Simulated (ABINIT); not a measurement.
CaSe (Fm-3m): how ε∞ follows the gap

The empty bands of CaSe (Fm-3m) are shifted up rigidly by Δ, and ε∞ is computed for each shift.

Symmetry: Fm-3m, No. 225, cubic system. Conventional cell: a = 5.912 Å, b = 5.912 Å, c = 5.912 Å, α = 90.00°, β = 90.00°, γ = 90.00°. Around Se on site b lie 6 Ca at 2.96 Å. Ca on site a has 6 Se at 2.96 Å as nearest neighbours.

Method: ABINIT 10.8.3, PBE, independent particles, k-mesh 10×10×10, Lorentzian half width 0.04 eV.

Launch of the response step: `optic optic.abi`. The series took 55 s in all, its band step included, on 4 threads of Arm Neoverse V2 (shared host).

```
Δ (eV)     ε∞
  0.00  6.081
  0.40  5.738
  0.80  5.442
  1.20  5.185
  1.60      ?
  2.00  4.757
```

With one effective transition at E₀ and fixed dipole strength, ε∞ − 1 = A/(E₀ + Δ), so 1/(ε∞ − 1) is linear in Δ.

Working, on the rows shown:

| x = Δ (eV) | y = 1/(ε∞ − 1) |
| --- | --- |
| 0 | 0.196812 |
| 0.4 | 0.21106 |
| 0.8 | 0.225124 |
| 1.2 | 0.238949 |
| 2 | 0.26617 |

Means: x̄ = 0.88, ȳ = 0.22762. Σ(x − x̄)(y − ȳ) = 0.08206, Σ(x − x̄)² = 2.368. Slope = 0.08206 / 2.368 = 0.03465; intercept = ȳ − slope · x̄ = 0.19713. Turned back into ε∞, the line misses the rows shown by at most 0.0081.

Task: What does the fit predict for the withheld row, and how well does it do?

Result: At x = 1.6 the line gives y = 0.25257, that is 4.959. The run gave 4.958, so the interpolation is off by 0.0012, 0.1 % of the range in the table.

Refitted with all rows, the slope is 0.03467 and the intercept 0.19712. These give E₀ = intercept/slope = 5.7 eV, far above the least direct gap of 2.96 eV: most of the screening comes from transitions well over the edge. Over the first step ε∞ falls by 14 % per eV. The cell comes from an older database entry, whose edges can be off by a per cent or so. Excitons are left out and so are local fields; PBE gaps are as a rule too small. The values come from a sum over the points of one k-mesh and carry its error, which grows as the direct gap shrinks. Spin-orbit coupling is left out.

[Logs are printed without paths, hosts, clocks, repeated set-up lines and the standing remarks that a program may print on its own settings, such as how far it seeks lower states.]
